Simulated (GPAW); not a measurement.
SrGaGeH (P3m1), treated twice.

```
Sr Ga Ge H
1.0
     4.25020    0.00000    0.00000
    -2.12510    3.68078    0.00000
     0.00000    0.00000    5.02070
Sr Ga Ge H
1 1 1 1
Direct
  0.33333 0.66667 0.00000
  0.00000 0.00000 0.55670
  0.66667 0.33333 0.43520
  0.00000 0.00000 0.90670
```

The cell and positions come from the Crystallography Open Database and are kept as given unless a step says otherwise.

The first (GPAW, G0W0 on LDA, PAW, 3×3×2 mesh, 122 bands, screening to 78 eV, Godby-Needs plasmon pole) moved the gap on the mesh from 0.22 eV to 1.29 eV.

Q: What gap does the second give (GPAW, G0W0 on LDA, extrapolated in the cutoff, PAW, 3×3×2 mesh, screening to 130 eV, Godby-Needs plasmon pole)?

1.34 eV, that is +0.05 eV from the first. 

These stock PAW sets were not made for GW; the filled d or f shell of Ga and Ge lies in the frozen core, which bears on start and correction.

In the G0W0, extrapolated in the cutoff run levels were corrected at 2 k points alone, so a gap called «on the mesh» is the least over those, and an edge elsewhere would be missed.

Wall times in the study that this comes from, which may hold more runs than are used here (GPAW, LDA, SrGaGeH, 4 atoms, cutoff 600 eV), all on 4 MPI ranks of Arm Neoverse V1, shared host:

| run | k-mesh | bands | screening cutoff | frequencies | wall time |
| --- | --- | --- | --- | --- | --- |
| SCF | 6×6×6 | – | – | – | 9.8 s |
| states at fixed density | 3×3×2 | 274 | – | – | 39 s |
| G0W0 | 3×3×2 | 122 | 78 eV | plasmon pole | 15 s |
| G0W0 | 3×3×2 | – | 130 eV | plasmon pole | 98 s |

Each time is that of one step. Some steps read the files of earlier runs, which need not all be listed here.

[Paths, hosts, dates, memory and timing lines, banners, echoed tables and standing remarks are left out of the program output.]

[Logs are printed without paths, hosts, clocks, repeated set-up lines and the standing remarks that a program may print on its own settings, such as how far it seeks lower states.]

[Runs of the session that timed out or met a known fault of the program may be left out.]

[Hosts, paths, dates, database ids (printed as entryN), source tags and the programs' standing remarks are cut or masked in the printed files.]
